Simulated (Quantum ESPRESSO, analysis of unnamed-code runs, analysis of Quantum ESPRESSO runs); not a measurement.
# Reproducing a measured charge-transition level: Co on the Ga site in GaAs (Quantum ESPRESSO), part 3 of 4

Aim: the charge-transition level of the Co on the Ga site in GaAs, to be set beside the measurement. Set-up: PBE, GBRV 1.5 PBE, cutoffs x 0.7, 32-site cell, PBE lattice, k: the single point 1/4 1/4 1/4 then 2x2x2 shifted, dielectric constants 10.9 and 12.9 (handbook). The model is a cell of 32 host atoms with 1 Ga taken out and 1 Co put in. The level is the Fermi energy at which two charge states have equal formation energy, after a correction for the images of the charge. This set-up takes another basis size than the usual one.

Quantum ESPRESSO 7.5; PBE, GBRV 1.5 PBE, cutoffs x 0.7, 32-site cell, PBE lattice, k: the single point 1/4 1/4 1/4 then 2x2x2 shifted, dielectric constants 10.9 and 12.9 (handbook).

So far: The starting structure; Relaxation, charge 0; Single point, charge 0.

### Step 4. Relaxation, charge −1

Level of this step: Quantum ESPRESSO plane-wave DFT, PBE, GBRV 1.5 PBE potentials; relaxation of all atoms of a defect supercell (Quantum ESPRESSO).

pw.in reads:

```
&CONTROL
  calculation = 'relax'
  prefix = 'pwscf'
  outdir = './tmp'
  pseudo_dir = './pseudo'
  tprnfor = .true.
  disk_io = 'low'
  nstep = 70
  forc_conv_thr = 0.00078
  etot_conv_thr = 0.0001
/
&SYSTEM
  ibrav = 0
  nat = 32
  ntyp = 3
  ecutwfc = 31
  ecutrho = 252
  nbnd = 197
  occupations = 'smearing'
  smearing = 'fd'
  degauss = 0.00073499
  nspin = 2
  starting_magnetization(1) = 0.0263
  starting_magnetization(2) = 0.0294
  starting_magnetization(3) = 0.1
  tot_magnetization = 3
  tot_charge = -1
  nosym = .true.
/
&ELECTRONS
  conv_thr = 3d-08
  electron_maxstep = 100
  mixing_beta = 0.3
/
&IONS
  ion_dynamics = 'bfgs'
/
ATOMIC_SPECIES
Ga    69.7230 ga_pbe_v1.4.uspp.F.UPF
Co    58.9332 co_pbe_v1.2.uspp.F.UPF
As    74.9216 as_pbe_v1.uspp.F.UPF
CELL_PARAMETERS angstrom
  -5.6901517932    5.6901517932   -5.6901517932
   5.6901517932    5.6901517932    5.6901517932
   5.6901517932   -5.6901517932   -5.6901517932
ATOMIC_POSITIONS crystal
Ga    -0.0004684577    0.0050622735    0.0007216225
Ga     0.0032560471    0.2493232329    0.7471250509
Ga     0.0056197374    0.5033592060    0.5008917345
Ga     0.0017616807    0.7457633450    0.2497994036
[... 1 atom line left out ...]
Ga     0.2495142109    0.2456660464    0.4951218252
Co     0.2468052178    0.4963463174    0.2516126676
Ga     0.2555133501    0.7507908242    0.0035289483
[... 1 atom line left out ...]
Ga     0.4961617240    0.2463130653    0.2511162801
[... 3 atom lines left out ...]
Ga     0.7538842495    0.2513637712    0.0056713535
[... 4 atom lines left out ...]
As    -0.0042381320    0.4989198073    0.2518054830
[... 2 atom lines left out ...]
As     0.2526076174    0.2523626505    0.2471614149
As     0.2528702561    0.4972134845   -0.0020705405
[... 4 atom lines left out ...]
As     0.5013747102    0.7470296852    0.4959204778
[... 3 atom lines left out ...]
As     0.7536079508    0.7561647821    0.2536524147
K_POINTS crystal
1
0.25 0.25 0.25 1.0
```

The run is started by

```console
OMP_NUM_THREADS=1 mpirun -n 4 pw.x -in pw.in > pw.out
```

Output:

```text
[banner, memory and clock lines left out]
          URL

     one sub-group per band group will be used

     bravais-lattice index     =            0
     lattice parameter (alat)  =      18.6244  a.u.
     unit-cell volume          =    4973.1109 (a.u.)^3
     number of atoms/cell      =           32
     number of atomic types    =            3
     number of electrons       =       383.00 (up: 193.00, down: 190.00)
     number of Kohn-Sham states=          197
     kinetic-energy cutoff     =      31.0000  Ry
     charge density cutoff     =     252.0000  Ry
     scf convergence threshold =      3.0E-08
     mixing beta               =       0.3000
     number of iterations used =            8  plain     mixing
     energy convergence thresh.=      1.0E-04
     force convergence thresh. =      7.8E-04
     Exchange-correlation= SLA  PW   PBE  PBE
                           (   1   4   3   4   0   0   0)
     nstep                     =           70

     celldm(1)=  18.624445  celldm(2)=   0.000000  celldm(3)=   0.000000
     celldm(4)=   0.000000  celldm(5)=   0.000000  celldm(6)=   0.000000

     crystal axes: (cart. coord. in units of alat)
               a(1) = (  -0.577350   0.577350  -0.577350 )
               a(2) = (   0.577350   0.577350   0.577350 )
               a(3) = (   0.577350  -0.577350  -0.577350 )

     reciprocal axes: (cart. coord. in units 2 pi/alat)
               b(1) = (  0.000000  0.866025 -0.866025 )
               b(2) = (  0.866025  0.866025 -0.000000 )
               b(3) = (  0.866025  0.000000 -0.866025 )

     PseudoPot. # 1 for Ga read from file:
     ga_pbe_v1.4.uspp.F.UPF
     Pseudo is Ultrasoft + core correction, Zval = 19.0
     Generated by new atomic code, or converted to UPF format
     Using radial grid of  871 points,  6 beta functions with:
                l(1) =   0
                l(2) =   0
                l(3) =   1
                l(4) =   1
                l(5) =   2
                l(6) =   2
     Q(r) pseudized with  8 coefficients,  rinner =    1.250   1.250   1.250
                                                       1.250   1.250

     PseudoPot. # 2 for Co read from file:
     co_pbe_v1.2.uspp.F.UPF
     Pseudo is Ultrasoft + core correction, Zval = 17.0
     Generated by new atomic code, or converted to UPF format
     Using radial grid of  863 points,  6 beta functions with:
                l(1) =   0
                l(2) =   0
                l(3) =   1
                l(4) =   1
                l(5) =   2
                l(6) =   2
     Q(r) pseudized with  8 coefficients,  rinner =    1.200   1.200   1.200
                                                       1.200   1.200

     PseudoPot. # 3 for As read from file:
     as_pbe_v1.uspp.F.UPF
     Pseudo is Ultrasoft + core correction, Zval =  5.0
     Generated by new atomic code, or converted to UPF format
     Using radial grid of  875 points,  6 beta functions with:
                l(1) =   0
                l(2) =   0
                l(3) =   1
                l(4) =   1
                l(5) =   2
                l(6) =   2
     Q(r) pseudized with  8 coefficients,  rinner =    1.300   1.300   1.300
                                                       1.300   1.300

     atomic species   valence    mass     pseudopotential
     Ga               19.00    69.72300     Ga( 1.00)
     Co               17.00    58.93320     Co( 1.00)
     As                5.00    74.92160     As( 1.00)

     Starting magnetic structure
     atomic species   magnetization
     Ga              0.026
     Co              0.029
     As              0.100

     No symmetry found

   Cartesian axes

     site n.     atom                  positions (alat units)
         1        Ga     tau(   1) = (   0.0036098   0.0022356   0.0027765  )
         2        Ga     tau(   2) = (   0.5734198  -0.2855261  -0.2892859  )
         3        Ga     tau(   3) = (   0.5765600   0.0046692  -0.0018200  )
         4        Ga     tau(   4) = (   0.5737713   0.2873620   0.2853278  )
         5        Ga     tau(   5) = (   0.2837315  -0.2890662  -0.5762801  )
         6        Ga     tau(   6) = (   0.2836370   0.0000337  -0.2880805  )
         7        Co     tau(   7) = (   0.2893413   0.2837901  -0.0011960  )
         8        Ga     tau(   8) = (   0.2879860   0.5789525   0.2839111  )
         9        Ga     tau(   9) = (   0.0007710   0.0019947  -0.5819508  )
        10        Ga     tau(  10) = (   0.0007319   0.2836860  -0.2892322  )
        11        Ga     tau(  11) = (  -0.0023879   0.5818219   0.0002005  )
        12        Ga     tau(  12) = (   0.5802468   0.2848627  -0.2869979  )
        13        Ga     tau(  13) = (  -0.2844857   0.2865920  -0.5753890  )
        14        Ga     tau(  14) = (  -0.2868560   0.5771059  -0.2934047  )
        15        Ga     tau(  15) = (   0.2906753   0.2867655  -0.5730970  )
        16        Ga     tau(  16) = (   0.2907402   0.5814189  -0.2908931  )
        17        As     tau(  17) = (   0.4369456  -0.4298264  -0.4326698  )
        18        As     tau(  18) = (   0.4363946  -0.1436096  -0.1406267  )
        19        As     tau(  19) = (   0.4358783   0.1402246   0.1451184  )
        20        As     tau(  20) = (   0.4359408   0.4292600   0.4312575  )
        21        As     tau(  21) = (   0.1488174  -0.1432308  -0.4351207  )
        22        As     tau(  22) = (   0.1425573   0.1488460  -0.1428401  )
        23        As     tau(  23) = (   0.1398762   0.4342565   0.1422671  )
        24        As     tau(  24) = (   0.7213627   0.1393478  -0.1451945  )
        25        As     tau(  25) = (  -0.1466076   0.1407439  -0.4302432  )
        26        As     tau(  26) = (  -0.1394061   0.4341363  -0.1439429  )
        27        As     tau(  27) = (   0.4286292   0.1434333  -0.4354012  )
        28        As     tau(  28) = (   0.4281488   0.4344468  -0.1444909  )
        29        As     tau(  29) = (  -0.4351524   0.4286031  -0.4317032  )
        30        As     tau(  30) = (   0.1490731   0.1446712  -0.7234770  )
        31        As     tau(  31) = (   0.1455981   0.4310018  -0.4374966  )
        32        As     tau(  32) = (   0.1479225   0.7252214  -0.1449701  )

     number of k points=     1  Fermi-Dirac smearing, width (Ry)=  0.0007
                       cart. coord. in units 2pi/alat
        k(    1) = (   0.4330127   0.4330127  -0.4330127), wk =   1.0000000

     Dense  grid:   335731 G-vectors     FFT dimensions: (  96,  96,  96)

     Smooth grid:   115619 G-vectors     FFT dimensions: (  72,  72,  72)

     Check: negative core charge=   -0.000001
[...]
Ga               0.5019177858       -0.0030462667        0.5022372058
Ga               0.4952689254        0.2491538284        0.2506735147
Ga               0.4957826542        0.5002252630       -0.0002603525
Ga               0.5010025231        0.7507542920        0.7466920612
Ga               0.7500773696       -0.0000360369        0.2503789226
Ga               0.7544454180        0.2549938135        0.0056280421
Ga               0.7502352617        0.5000863280        0.7506802061
Ga               0.7463651239        0.7508106583        0.5014774782
[...]
NEW-OLD atomic charge density approx. for the potential
     Generating pointlists ...

     Self-consistent Calculation

     iteration #  1     ecut=    31.00 Ry     beta= 0.30
     Davidson diagonalization with overlap
     ethr =  1.00E-06,  avg # of iterations =  4.5

     Threshold (ethr) on eigenvalues was too large:
     Diagonalizing with lowered threshold

     Davidson diagonalization with overlap
     ethr =  1.90E-09,  avg # of iterations =  8.0

     total energy              =   -7172.89818871 Ry
     estimated scf accuracy    <       0.00000964 Ry

     total magnetization       =     3.00 Bohr mag/cell
     absolute magnetization    =     3.08 Bohr mag/cell

     iteration #  2     ecut=    31.00 Ry     beta= 0.30
     Davidson diagonalization with overlap
     ethr =  2.52E-09,  avg # of iterations =  5.5

     total energy              =   -7172.89818746 Ry
     estimated scf accuracy    <       0.00004579 Ry

     total magnetization       =     3.00 Bohr mag/cell
     absolute magnetization    =     3.07 Bohr mag/cell

     iteration #  3     ecut=    31.00 Ry     beta= 0.30
     Davidson diagonalization with overlap
     ethr =  2.52E-09,  avg # of iterations =  5.5

     total energy              =   -7172.89819111 Ry
     estimated scf accuracy    <       0.00000363 Ry

     total magnetization       =     3.00 Bohr mag/cell
     absolute magnetization    =     3.08 Bohr mag/cell

     iteration #  4     ecut=    31.00 Ry     beta= 0.30
     Davidson diagonalization with overlap
     ethr =  9.47E-10,  avg # of iterations =  3.5

     total energy              =   -7172.89819131 Ry
     estimated scf accuracy    <       0.00000029 Ry

     total magnetization       =     3.00 Bohr mag/cell
     absolute magnetization    =     3.07 Bohr mag/cell

     iteration #  5     ecut=    31.00 Ry     beta= 0.30
     Davidson diagonalization with overlap
     ethr =  7.56E-11,  avg # of iterations =  5.0

     total energy              =   -7172.89819133 Ry
     estimated scf accuracy    <       0.00000013 Ry

     total magnetization       =     3.00 Bohr mag/cell
     absolute magnetization    =     3.07 Bohr mag/cell

     iteration #  6     ecut=    31.00 Ry     beta= 0.30
     Davidson diagonalization with overlap
     ethr =  3.32E-11,  avg # of iterations =  4.5

     total energy              =   -7172.89819135 Ry
     estimated scf accuracy    <       0.00000005 Ry

     total magnetization       =     3.00 Bohr mag/cell
     absolute magnetization    =     3.07 Bohr mag/cell

     iteration #  7     ecut=    31.00 Ry     beta= 0.30
     Davidson diagonalization with overlap
     ethr =  1.19E-11,  avg # of iterations =  4.0

     total energy              =   -7172.89819136 Ry
     estimated scf accuracy    <          2.7E-09 Ry

     total magnetization       =     3.00 Bohr mag/cell
     absolute magnetization    =     3.07 Bohr mag/cell

     iteration #  8     ecut=    31.00 Ry     beta= 0.30
     Davidson diagonalization with overlap
     ethr =  7.09E-13,  avg # of iterations =  5.0

     total energy              =   -7172.89819136 Ry
     estimated scf accuracy    <          5.9E-10 Ry

     total magnetization       =     3.00 Bohr mag/cell
     absolute magnetization    =     3.07 Bohr mag/cell

     iteration #  9     ecut=    31.00 Ry     beta= 0.30
     Davidson diagonalization with overlap
     ethr =  1.54E-13,  avg # of iterations =  2.0

     Magnetic moment per site  (integrated on atomic sphere of radius R)
[...]
atom  25 (R=0.098)  charge=  2.4615  magn=  0.0136
     atom  26 (R=0.098)  charge=  2.4616  magn=  0.0135
     atom  27 (R=0.098)  charge=  2.4616  magn=  0.0136
     atom  28 (R=0.098)  charge=  2.4630  magn=  0.0476
     atom  29 (R=0.098)  charge=  2.4617  magn=  0.0136
     atom  30 (R=0.098)  charge=  2.4614  magn=  0.0136
     atom  31 (R=0.098)  charge=  2.4620  magn=  0.0135
     atom  32 (R=0.098)  charge=  2.4617  magn=  0.0135

     End of self-consistent calculation

 ------ SPIN UP ------------

          k = 0.4330 0.4330-0.4330 ( 14540 PWs)   bands (ev):

[...]
7.0432   8.4262   8.4266   8.4274   8.6548

 ------ SPIN DOWN ----------

          k = 0.4330 0.4330-0.4330 ( 14540 PWs)   bands (ev):

[...]
-3.5680  -3.5671  -3.5665  -3.5626  -3.5613  -3.5529  -3.5523  -3.5516
    -3.4408  -3.4400  -3.4395  -3.3061   0.8081   0.8087   0.8097   0.8417
     0.8425   0.8501   0.8514   0.8522   0.8529   0.8535   0.8543   2.0095
     2.9081   2.9084   2.9093   3.5096   3.7810   3.7819   3.8460   3.8470
     3.8482   3.9044   3.9060   3.9064   4.0431   4.0441   4.0444   4.3069
     4.9914   4.9921   5.0293   5.0304   5.0314   5.0685   5.1091   5.1101
     5.1108   5.1317   5.1324   5.1334   6.0117   6.0121   6.0133   6.2302
     6.2309   6.3919   6.3924   6.3930   6.8583   6.8588   7.9665   7.9693
     7.9732   8.4708   8.4716   8.4722   8.6925

     the spin up/dw Fermi energies are     8.0296    7.2667 ev

!    total energy              =   -7172.89819136 Ry
     estimated scf accuracy    <          2.6E-10 Ry
     smearing contrib. (-TS)   =       0.00000000 Ry
     internal energy E=F+TS    =   -7172.89819136 Ry

     The total energy is F=E-TS. E is the sum of the following terms:
     one-electron contribution =   -6404.68988280 Ry
     hartree contribution      =    3326.12363200 Ry
     xc contribution           =   -1267.04369011 Ry
     ewald contribution        =   -2827.28825045 Ry

     total magnetization       =     3.00 Bohr mag/cell
     absolute magnetization    =     3.07 Bohr mag/cell

     convergence has been achieved in   9 iterations

     Forces acting on atoms (cartesian axes, Ry/au):

[...]
atom   25 type  3   force =    -0.00036406   -0.00004797    0.00013743
     atom   26 type  3   force =     0.00010004   -0.00007176    0.00012117
     atom   27 type  3   force =    -0.00011637    0.00035547   -0.00028233
     atom   28 type  3   force =    -0.00020246    0.00006171   -0.00000770
     atom   29 type  3   force =     0.00010745   -0.00001521   -0.00015706
     atom   30 type  3   force =     0.00010209   -0.00020488    0.00032790
     atom   31 type  3   force =     0.00036714   -0.00004553   -0.00023784
     atom   32 type  3   force =     0.00022701    0.00005205    0.00001261

     Total force =     0.001733     Total SCF correction =     0.000100
     Energy error            =      1.4E-05 Ry
     Gradient error          =      5.1E-04 Ry/Bohr

     bfgs converged in  16 scf cycles and  15 bfgs steps
     (criteria: energy <  1.0E-04 Ry, force <  7.8E-04 Ry/Bohr)

     End of BFGS Geometry Optimization

     Final energy             =   -7172.8981913607 Ry

     File ./tmp/pwscf.bfgs deleted, as requested
Begin final coordinates

ATOMIC_POSITIONS (crystal)
[...]
As               0.4995710479       -0.0004983892        0.2509828080
As               0.5006239969        0.2511906976        0.0018016112
As               0.4991121648        0.4997428144        0.7495132451
As               0.4886197085        0.7385723832        0.4889985391
As               0.7509615792        0.0007664797        0.0004290637
As               0.7519204441        0.2505729474        0.7519816408
As               0.7492217938        0.4999254717        0.4997007013
As               0.7495246705        0.7493151328        0.2506643034
End final coordinates
```

Step by step:

```csv
step,energy less that of the first step (eV)
0,0.0000
1,-0.2402
2,-0.4022
3,-0.5253
4,-0.5595
5,-0.5739
6,-0.5909
7,-0.5981
8,-0.5995
9,-0.6008
10,-0.6019
11,-0.6027
12,-0.6035
13,-0.6044
14,-0.6048
15,-0.6050
```

The atoms that moved most (Å):

```csv
atom,dx,dy,dz,length
As19,-0.092,0.107,-0.081,0.163
As23,0.114,-0.077,-0.050,0.146
As28,-0.015,-0.081,0.064,0.104
As22,0.088,0.017,0.048,0.102
Ga11,0.047,-0.065,0.025,0.084
Ga12,-0.049,0.066,0.001,0.082
Ga16,0.013,-0.065,0.039,0.076
Ga1,-0.013,-0.003,-0.064,0.065
```

The relaxed structure:

```
CELL_PARAMETERS angstrom
-5.69015 5.69015 -5.69015
5.69015 5.69015 5.69015
5.69015 -5.69015 -5.69015
ATOMIC_POSITIONS crystal
Ga 0.00486 0.00366 0.00520
Ga 0.00553 0.25504 0.75426
Ga 0.99925 0.50026 0.49601
Ga 0.99948 0.74548 0.25081
Ga 0.25055 0.00052 0.75131
Ga 0.24995 0.24849 0.49587
Co 0.25049 0.50013 0.25052
Ga 0.25034 0.74576 0.99979
Ga 0.50192 0.99695 0.50224
Ga 0.49527 0.24915 0.25067
Ga 0.49578 0.50023 0.99974
Ga 0.50100 0.75075 0.74669
Ga 0.75008 0.99996 0.25038
Ga 0.75445 0.25499 0.00563
Ga 0.75024 0.50009 0.75068
Ga 0.74637 0.75081 0.50148
As 0.00024 0.00096 0.75140
As 0.00096 0.25084 0.50024
As 0.01234 0.50032 0.25090
As 0.00107 0.75004 0.00148
As 0.25055 0.99903 0.50019
As 0.24995 0.26162 0.25072
As 0.25057 0.50047 0.01236
As 0.25028 0.74944 0.74990
As 0.49957 0.99950 0.25098
As 0.50062 0.25119 0.00180
As 0.49911 0.49974 0.74951
As 0.48862 0.73857 0.48900
As 0.75096 0.00077 0.00043
As 0.75192 0.25057 0.75198
As 0.74922 0.49993 0.49970
As 0.74952 0.74932 0.25066
```

Neighbours of Co7 at the end:

```csv
atom,distance (Å)
As23,2.349
As19,2.349
As28,2.349
As22,2.350
Ga10,3.990
Ga16,3.990
Ga14,3.992
Ga11,3.992
Ga12,3.993
Ga2,3.994
Ga8,3.994
Ga4,3.994
Ga1,3.995
Ga3,3.997
Ga9,3.998
Ga6,3.999
```

This step gave:

```yaml
total_moment: 3.000 μB
integral_of_the_absolute_spin_density: 3.075 μB
```

First to last step the energy falls by 0.605 eV; the largest move, 0.16 Å, is that of As19. Judged within 0.08 Å, the space group went from P1 to I-43m.

(Continued in part 4 of 4.)

[Logs are printed without paths, hosts, clocks, repeated set-up lines and the standing remarks that a program may print on its own settings, such as how far it seeks lower states.]

[Hosts, paths, dates, database ids (printed as entryN), source tags and the programs' standing remarks are cut or masked in the printed files.]

[For some hosts the program warned that the k-mesh of the response run may be too coarse for force constants and the static dielectric constant; such warnings are not shown here.]
